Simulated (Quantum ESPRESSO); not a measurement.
# CsI: deformation potentials from strained cells

What does a small strain do to the gap and valleys of CsI?

Main program and level: Quantum ESPRESSO 7.5; DFT PBE, scalar-relativistic, plane waves, PseudoDojo norm-conserving pseudopotentials, table sr-pbe-0.4.1-standard.

### 1. Set-up

It takes space group Pm-3m (No. 221, cubic). Conventional cell: a = 4.567 Å, b = 4.567 Å, c = 4.567 Å, α = 90.00°, β = 90.00°, γ = 90.00°. Nearest to Cs lie 8 I at 3.95 Å. Nearest to I lie 8 Cs at 3.95 Å. Farther neighbours and most contacts between anions are not listed.

Structure file:

```cif
data_structure
_symmetry_space_group_name_H-M 'P 1'
_symmetry_Int_Tables_number 1
_cell_length_a 4.5667
_cell_length_b 4.5667
_cell_length_c 4.5667
_cell_angle_alpha 90.000
_cell_angle_beta 90.000
_cell_angle_gamma 90.000
_cell_volume 95.24
loop_
_atom_site_label
_atom_site_type_symbol
_atom_site_fract_x
_atom_site_fract_y
_atom_site_fract_z
_atom_site_occupancy
Cs1 Cs 0.00000 0.00000 0.00000 1
I2 I 0.50000 0.50000 0.50000 1
```

### 2. Ground state

The self-consistent density of the unstrained cell, on which its band runs build.

Input file scf.in:

```
 &control
    calculation='scf',
    prefix='x',
    outdir='./tmp',
    pseudo_dir='./pseudo',
    tprnfor=.true.,
    tstress=.true.,
 /
 &system
    ibrav=0,
    nat=2,
    ntyp=2,
    ecutwfc=70.0,
    occupations='fixed',
    nbnd=10,
 /
 &electrons
    conv_thr=1.0d-12,
    mixing_beta=0.7,
    electron_maxstep=100,
 /
ATOMIC_SPECIES
 Cs    132.9055  Cs.upf
 I     126.9045  I.upf
CELL_PARAMETERS angstrom
     4.566700000    0.000000000    0.000000000
     0.000000000    4.566700000    0.000000000
     0.000000000    0.000000000    4.566700000
ATOMIC_POSITIONS crystal
 Cs     0.000000000   0.000000000   0.000000000
 I      0.500000000   0.500000000   0.500000000
K_POINTS automatic
 6 6 6 0 0 0
```

The run is started by

```console
$ OMP_NUM_THREADS=1 mpirun -n 4 pw.x -nk 4 -in scf.in > scf.out
```

Log:

```text
Program PWSCF v.7.5

     This program is part of the open-source Quantum ESPRESSO suite
     for quantum simulation of materials; please cite
         "P. Giannozzi et al., J. Phys.:Condens. Matter 21 395502 (2009);
         "P. Giannozzi et al., J. Phys.:Condens. Matter 29 465901 (2017);
         "P. Giannozzi et al., J. Chem. Phys. 152 154105 (2020);
     in publications or presentations arising from this work. More details at

     Message from routine setup:
[...]
Total force =     0.000000     Total SCF correction =     0.000000

     Computing stress (Cartesian axis) and pressure

          total   stress  (Ry/bohr**3)                   (kbar)     P=        7.37
   0.00005013   0.00000000   0.00000000            7.37        0.00        0.00
   0.00000000   0.00005013   0.00000000            0.00        7.37        0.00
   0.00000000   0.00000000   0.00005013            0.00        0.00        7.37

     Writing all to output data dir ./tmp/x.save/ :
     XML data file, charge density, pseudopotentials, collected wavefunctions

   JOB DONE.
[key lines of the parts left out:]
!    total energy              =     -72.85350001 Ry
convergence has been achieved in  11 iterations
```

Elapsed: 9.3 s, on 4 MPI ranks of Arm Neoverse V1, shared host; peak memory 0.09 GiB.

This step gave:

- free energy: -991.2224 eV
- energy per atom: -495.6112 eV
- volume per atom: 47.62 Å³
- pressure: 0.737 GPa
- gap on the ground-state mesh: 3.884 eV

At this level the gap is 3.88 eV on the k-mesh of the self-consistent run, which can miss the band edges.

### 3. Curvature at the band edges

Central differences along 13 directions give the curvature at each extremum. Two step lengths are used, which the caption names.

Input file bands.in:

```
 &control
  verbosity = 'high'
    calculation='bands',
    prefix='x',
    outdir='./tmp',
    pseudo_dir='./pseudo',
 /
 &system
  nbnd = 16
    ibrav=0,
    nat=2,
    ntyp=2,
    ecutwfc=70.0,
    occupations='fixed',
 /
 &electrons
  diago_full_acc = .true.
  diago_thr_init = 1.0d-9
    conv_thr=1.0d-12,
    mixing_beta=0.7,
    electron_maxstep=100,
 /
ATOMIC_SPECIES
 Cs    132.9055  Cs.upf
 I     126.9045  I.upf
CELL_PARAMETERS angstrom
     4.566700000    0.000000000    0.000000000
     0.000000000    4.566700000    0.000000000
     0.000000000    0.000000000    4.566700000
ATOMIC_POSITIONS crystal
 Cs     0.000000000   0.000000000   0.000000000
 I      0.500000000   0.500000000   0.500000000
K_POINTS crystal
 212
   0.000000000  0.000000000  0.000000000 1
   0.005814503  0.000000000  0.000000000 1
   0.000000000  0.005814503  0.000000000 1
   0.000000000  0.000000000  0.005814503 1
   0.004111475  0.004111475  0.000000000 1
   0.004111475 -0.004111475  0.000000000 1
   0.004111475  0.000000000  0.004111475 1
   0.004111475  0.000000000 -0.004111475 1
      [... 204 more points cut here ...]
```

The run is started by

```console
$ OMP_NUM_THREADS=1 mpirun -n 4 pw.x -nk 4 -in bands.in > bands.out
```

Log:

```text
[banner, memory and clock lines left out]
Program PWSCF v.7.5

     Atomic positions and unit cell read from directory:
     ./tmp/x.save/

     Message from routine setup:
     using ibrav=0 with symmetry is DISCOURAGED, use correct ibrav instead

     G-vector sticks info

     bravais-lattice index     =            0
     lattice parameter (alat)  =       8.6298  a.u.
     unit-cell volume          =     642.6937 (a.u.)^3
     number of atoms/cell      =            2
     number of atomic types    =            2
     number of electrons       =        16.00
[...]
k = 0.0058 0.0000 0.0000 (  6391 PWs)   bands (ev):

   -17.2290  -7.5035  -3.9267  -3.9266  -3.9266   3.0648   3.0655   3.0655
[...]
k = 0.0000 0.0058 0.0000 (  6391 PWs)   bands (ev):

[...]
k = 0.0000 0.0000 0.0058 (  6391 PWs)   bands (ev):

[...]
[... levels at further points cut ...]
          k = 0.0126-0.0126-0.0126 (  6379 PWs)   bands (ev):

   -17.2289  -7.5035  -3.9271  -3.9271  -3.9258   3.0584   3.0634   3.0634
     7.0478   7.3540   7.3540  10.9327  10.9327  10.9464  13.3814  13.3814

     XML data file, pseudopotentials, collected wavefunctions
```

Elapsed: 95 s, on 4 MPI ranks; peak memory 0.08 GiB; 6.3 min of CPU time.

This step gave:

```
gap                             : 3.884 eV
least direct gap at the extrema : 3.970 eV
```

Principal masses from central differences at 0.008 and 0.03 1/Å; none where several bands meet, where no mass tensor could be fitted or where the gap at the point is too small for a parabola; 0.04 and 0.08 1/Å away from Γ, extrapolated to zero step, since the plane-wave count jumps with k. Band extrema:

| band | point | k1 | k2 | k3 | valleys in the zone | degeneracy | E - E_VBM (eV) | direct gap there (eV) | m1 (m_e) | m2 (m_e) | m3 (m_e) | DOS mass of one valley (m_e) | conductivity mass (m_e) | non-parabolicity (1/eV) |
| --- | --- | --- | --- | --- | --- | --- | --- | --- | --- | --- | --- | --- | --- | --- |
| conduction | Γ | 0 | 0 | 0 | 1 | 1 | 3.884 | 3.97 | 0.28 | 0.28 | 0.28 | 0.28 | 0.28 | - |
| conduction | M | 0 | 0.5 | 0.5 | 3 | 1 | 4.258 | 4.258 | 0.377 | 0.512 | 0.512 | 0.462 | 0.458 | - |
| valence | M | 0 | 0.5 | 0.5 | 3 | 1 | 0 | 4.258 | 0.404 | 2.83 | 2.83 | 1.48 | 0.942 | - |
| valence | Γ | 0 | 0 | 0 | 1 | 3 | -0.0858 | 3.97 | - | - | - | - | - | - |

The refined gap is 3.884 eV, within a few meV of the value on the ground-state mesh. Spin–orbit coupling is left out, and with these heavy atoms it can move the edges and change the masses.

### 4. Ground state of the strained cell: uniform, +1 %

Uniform scaling of the cell gives the volume potentials and the stiffness against it.

The cell differs from the one that the last finished run ended in (a 4.567 → 4.612 Å, b 4.567 → 4.612 Å, c 4.567 → 4.612 Å).

Edit scf.in of step 2 so:

```diff
@@ -17,3 +17,3 @@
  &electrons
-    conv_thr=1.0d-12,
+    conv_thr=1.0d-10,
     mixing_beta=0.7,
@@ -25,5 +25,5 @@
 CELL_PARAMETERS angstrom
-     4.566700000    0.000000000    0.000000000
-     0.000000000    4.566700000    0.000000000
-     0.000000000    0.000000000    4.566700000
+     4.612367000    0.000000000    0.000000000
+     0.000000000    4.612367000    0.000000000
+     0.000000000    0.000000000    4.612367000
 ATOMIC_POSITIONS crystal
@@ -32,2 +32,2 @@
 K_POINTS automatic
- 6 6 6 0 0 0
+ 4 4 4 0 0 0
```

The run is started by

```console
$ OMP_NUM_THREADS=1 mpirun -n 4 pw.x -nk 4 -in scf.in > scf.out
```

Log:

```text
[banner, memory and clock lines left out]
Program PWSCF v.7.5

     Message from routine setup:
     using ibrav=0 with symmetry is DISCOURAGED, use correct ibrav instead

     G-vector sticks info

     bravais-lattice index     =            0
     lattice parameter (alat)  =       8.7161  a.u.
     unit-cell volume          =     662.1680 (a.u.)^3
     number of atoms/cell      =            2
     number of atomic types    =            2
     number of electrons       =        16.00
[...]
atom    2 type  2   force =     0.00000000    0.00000000    0.00000000

     Total force =     0.000000     Total SCF correction =     0.000000

     Computing stress (Cartesian axis) and pressure

          total   stress  (Ry/bohr**3)                   (kbar)     P=        3.77
   0.00002560   0.00000000   0.00000000            3.77        0.00        0.00
   0.00000000   0.00002560   0.00000000            0.00        3.77        0.00
   0.00000000   0.00000000   0.00002560            0.00        0.00        3.77

     XML data file, charge density, pseudopotentials, collected wavefunctions
[key lines of the parts left out:]
!    total energy              =     -72.85405444 Ry
convergence has been achieved in   9 iterations
```

The job ended after 5.5 s (4 MPI ranks; peak memory 0.21 GiB).

A gap read on the k-mesh alone can miss the band edges.

### 5. Strained cell: uniform, +1 %

The levels at the band extrema in this cell.

Input file bands.in:

```
 &control
  verbosity = 'high'
    calculation='bands',
    prefix='x',
    outdir='./tmp',
    pseudo_dir='./pseudo',
 /
 &system
  nbnd = 14
    ibrav=0,
    nat=2,
    ntyp=2,
    ecutwfc=70.0,
    occupations='fixed',
 /
 &electrons
  diago_full_acc = .true.
  diago_thr_init = 1.0d-9
    conv_thr=1.0d-10,
    mixing_beta=0.7,
    electron_maxstep=100,
 /
ATOMIC_SPECIES
 Cs    132.9055  Cs.upf
 I     126.9045  I.upf
CELL_PARAMETERS angstrom
     4.612367000    0.000000000    0.000000000
     0.000000000    4.612367000    0.000000000
     0.000000000    0.000000000    4.612367000
ATOMIC_POSITIONS crystal
 Cs     0.000000000   0.000000000   0.000000000
 I      0.500000000   0.500000000   0.500000000
K_POINTS crystal
 7
   0.000000000  0.000000000  0.000000000 1
   0.000000000  0.500000000  0.500000000 1
   0.500000000  0.000000000  0.500000000 1
   0.500000000  0.500000000  0.000000000 1
   0.000000000  0.500000000  0.500000000 1
   0.500000000  0.000000000  0.500000000 1
   0.500000000  0.500000000  0.000000000 1
```

The run is started by

```console
$ OMP_NUM_THREADS=1 mpirun -n 4 pw.x -nk 4 -in bands.in > bands.out
```

Log:

```text
[banner, memory and clock lines left out]
Program PWSCF v.7.5

     Atomic positions and unit cell read from directory:
     ./tmp/x.save/

     Message from routine setup:
     using ibrav=0 with symmetry is DISCOURAGED, use correct ibrav instead

     G-vector sticks info

     bravais-lattice index     =            0
     lattice parameter (alat)  =       8.7161  a.u.
     unit-cell volume          =     662.1680 (a.u.)^3
     number of atoms/cell      =            2
     number of atomic types    =            2
     number of electrons       =        16.00
[...]
k = 0.5000 0.0000 0.5000 (  6536 PWs)   bands (ev):

   -17.4720  -7.5408  -4.5435  -4.5435  -4.1221   2.0777   2.0777   2.9117
     7.1684   7.8304   9.0166   9.0166  12.3422  12.3675

          k = 0.5000 0.5000 0.0000 (  6536 PWs)   bands (ev):

   -17.4720  -7.5408  -4.5435  -4.5435  -4.1221   2.0777   2.0777   2.9117
     7.1684   7.8304   9.0166   9.0166  12.3289  12.3675

     [... levels at further points cut ...]
          k = 0.5000 0.5000 0.0000 (  6536 PWs)   bands (ev):

   -17.4720  -7.5408  -4.5435  -4.5435  -4.1221   2.0777   2.0777   2.9117
     7.1684   7.8304   9.0166   9.0166  12.3422  12.3675

     XML data file, pseudopotentials, collected wavefunctions
```

It took 5 s on 4 MPI ranks; peak memory 0.21 GiB.

From the highest filled level of the list; bands 1 to 8 are filled. Levels at the listed points:

| k1 | k2 | k3 | band 6 (eV) | band 7 (eV) | band 8 (eV) | band 9 (eV) | band 10 (eV) | band 11 (eV) |
| --- | --- | --- | --- | --- | --- | --- | --- | --- |
| 0 | 0 | 0 | -0.0903 | -0.0903 | -0.0903 | 3.786 | 4.236 | 4.236 |
| 0 | 0.5 | 0.5 | -0.834 | -0.834 | 0 | 4.257 | 4.919 | 6.105 |
| 0.5 | 0 | 0.5 | -0.834 | -0.834 | 0 | 4.257 | 4.919 | 6.105 |
| 0.5 | 0.5 | 0 | -0.834 | -0.834 | 0 | 4.257 | 4.919 | 6.105 |
| 0 | 0.5 | 0.5 | -0.834 | -0.834 | 0 | 4.257 | 4.919 | 6.105 |
| 0.5 | 0 | 0.5 | -0.834 | -0.834 | 0 | 4.257 | 4.919 | 6.105 |
| 0.5 | 0.5 | 0 | -0.834 | -0.834 | 0 | 4.257 | 4.919 | 6.105 |

### 6. Ground state of the strained cell: uniform, -1 %

The opposite sign, so that central differences cancel the even orders.

The cell differs from the one that the last finished run ended in (a 4.612 → 4.521 Å, b 4.612 → 4.521 Å, c 4.612 → 4.521 Å).

Edit scf.in of step 4 so:

```diff
@@ -25,5 +25,5 @@
 CELL_PARAMETERS angstrom
-     4.612367000    0.000000000    0.000000000
-     0.000000000    4.612367000    0.000000000
-     0.000000000    0.000000000    4.612367000
+     4.521033000    0.000000000    0.000000000
+     0.000000000    4.521033000    0.000000000
+     0.000000000    0.000000000    4.521033000
 ATOMIC_POSITIONS crystal
```

The run is started by

```console
$ OMP_NUM_THREADS=1 mpirun -n 4 pw.x -nk 4 -in scf.in > scf.out
```

Log:

```text
[banner, memory and clock lines left out]
Program PWSCF v.7.5

     Message from routine setup:
     using ibrav=0 with symmetry is DISCOURAGED, use correct ibrav instead

     G-vector sticks info

     bravais-lattice index     =            0
     lattice parameter (alat)  =       8.5435  a.u.
     unit-cell volume          =     623.6051 (a.u.)^3
     number of atoms/cell      =            2
     number of atomic types    =            2
     number of electrons       =        16.00
[...]
atom    2 type  2   force =     0.00000000    0.00000000    0.00000000

     Total force =     0.000000     Total SCF correction =     0.000000

     Computing stress (Cartesian axis) and pressure

          total   stress  (Ry/bohr**3)                   (kbar)     P=       11.93
   0.00008109   0.00000000   0.00000000           11.93        0.00        0.00
   0.00000000   0.00008109   0.00000000            0.00       11.93        0.00
   0.00000000   0.00000000   0.00008109            0.00        0.00       11.93

     XML data file, charge density, pseudopotentials, collected wavefunctions
[key lines of the parts left out:]
!    total energy              =     -72.85204741 Ry
convergence has been achieved in   9 iterations
```

The job ended after 5.1 s (4 MPI ranks; peak memory 0.21 GiB).

The run ends at a pressure of 1.19 GPa.

### 7. Strained cell: uniform, -1 %

Edit bands.in of step 5 so:

```diff
@@ -26,5 +26,5 @@
 CELL_PARAMETERS angstrom
-     4.612367000    0.000000000    0.000000000
-     0.000000000    4.612367000    0.000000000
-     0.000000000    0.000000000    4.612367000
+     4.521033000    0.000000000    0.000000000
+     0.000000000    4.521033000    0.000000000
+     0.000000000    0.000000000    4.521033000
 ATOMIC_POSITIONS crystal
```

The run is started by

```console
$ OMP_NUM_THREADS=1 mpirun -n 4 pw.x -nk 4 -in bands.in > bands.out
```

Log:

```text
[banner, memory and clock lines left out]
Program PWSCF v.7.5

     Atomic positions and unit cell read from directory:
     ./tmp/x.save/

     Message from routine setup:
     using ibrav=0 with symmetry is DISCOURAGED, use correct ibrav instead

     G-vector sticks info

     bravais-lattice index     =            0
     lattice parameter (alat)  =       8.5435  a.u.
     unit-cell volume          =     623.6051 (a.u.)^3
     number of atoms/cell      =            2
     number of atomic types    =            2
     number of electrons       =        16.00
[...]
k = 0.5000 0.0000 0.5000 (  6152 PWs)   bands (ev):

   -16.8854  -7.1110  -4.0333  -4.0333  -3.5168   2.5319   2.5319   3.4081
     7.6594   8.3556   9.5305   9.5305  13.1398  13.2112

          k = 0.5000 0.5000 0.0000 (  6152 PWs)   bands (ev):

   -16.8854  -7.1110  -4.0333  -4.0333  -3.5168   2.5319   2.5319   3.4081
     7.6594   8.3556   9.5305   9.5305  13.1398  13.2112

     [... levels at further points cut ...]
          k = 0.5000 0.5000 0.0000 (  6152 PWs)   bands (ev):

   -16.8854  -7.1110  -4.0333  -4.0333  -3.5168   2.5319   2.5319   3.4081
     7.6594   8.3556   9.5305   9.5305  13.1398  13.2112

     XML data file, pseudopotentials, collected wavefunctions
```

The job ended after 4.2 s (4 MPI ranks; peak memory 0.21 GiB).

From the highest filled level of the list; bands 1 to 8 are filled. Levels at the listed points:

| k1 | k2 | k3 | band 6 (eV) | band 7 (eV) | band 8 (eV) | band 9 (eV) | band 10 (eV) | band 11 (eV) |
| --- | --- | --- | --- | --- | --- | --- | --- | --- |
| 0 | 0 | 0 | -0.0801 | -0.0801 | -0.0801 | 3.986 | 4.147 | 4.147 |
| 0 | 0.5 | 0.5 | -0.8762 | -0.8762 | 0 | 4.251 | 4.947 | 6.122 |
| 0.5 | 0 | 0.5 | -0.8762 | -0.8762 | 0 | 4.251 | 4.947 | 6.122 |
| 0.5 | 0.5 | 0 | -0.8762 | -0.8762 | 0 | 4.251 | 4.947 | 6.122 |
| 0 | 0.5 | 0.5 | -0.8762 | -0.8762 | 0 | 4.251 | 4.947 | 6.122 |
| 0.5 | 0 | 0.5 | -0.8762 | -0.8762 | 0 | 4.251 | 4.947 | 6.122 |
| 0.5 | 0.5 | 0 | -0.8762 | -0.8762 | 0 | 4.251 | 4.947 | 6.122 |

### 8. Ground state of the strained cell: along z, +1 %

A stretch along z lowers the symmetry: it can split degenerate edges and shift valleys on the z axis against those on x and y.

The cell differs from the one that the last finished run ended in (a 4.521 → 4.567 Å, b 4.521 → 4.567 Å, c 4.521 → 4.612 Å).

Edit scf.in of step 6 so:

```diff
@@ -25,5 +25,5 @@
 CELL_PARAMETERS angstrom
-     4.521033000    0.000000000    0.000000000
-     0.000000000    4.521033000    0.000000000
-     0.000000000    0.000000000    4.521033000
+     4.566700000    0.000000000    0.000000000
+     0.000000000    4.566700000    0.000000000
+     0.000000000    0.000000000    4.612367000
 ATOMIC_POSITIONS crystal
```

The run is started by

```console
$ OMP_NUM_THREADS=1 mpirun -n 4 pw.x -nk 4 -in scf.in > scf.out
```

Log:

```text
[banner, memory and clock lines left out]
Program PWSCF v.7.5

     Message from routine setup:
     using ibrav=0 with symmetry is DISCOURAGED, use correct ibrav instead

     G-vector sticks info

     bravais-lattice index     =            0
     lattice parameter (alat)  =       8.6298  a.u.
     unit-cell volume          =     649.1206 (a.u.)^3
     number of atoms/cell      =            2
     number of atomic types    =            2
     number of electrons       =        16.00
[...]
atom    2 type  2   force =     0.00000000    0.00000000    0.00000000

     Total force =     0.000000     Total SCF correction =     0.000000

     Computing stress (Cartesian axis) and pressure

          total   stress  (Ry/bohr**3)                   (kbar)     P=        6.22
   0.00004636   0.00000000   0.00000000            6.82        0.00        0.00
   0.00000000   0.00004636   0.00000000            0.00        6.82        0.00
   0.00000000   0.00000000   0.00003411            0.00        0.00        5.02

     XML data file, charge density, pseudopotentials, collected wavefunctions
[key lines of the parts left out:]
!    total energy              =     -72.85358339 Ry
convergence has been achieved in   9 iterations
```

Run time: 7.7 s. Hardware: 4 MPI ranks; peak memory 0.21 GiB.

The run ends at a pressure of 0.62 GPa.

[end of part 1 of 2]

[Launcher and loader lines and one remark on files are left out of these logs.]

[Logs are printed without paths, hosts, clocks, repeated set-up lines and the standing remarks that a program may print on its own settings, such as how far it seeks lower states.]

[Hosts, paths, dates, database ids (printed as entryN), source tags and the programs' standing remarks are cut or masked in the printed files.]
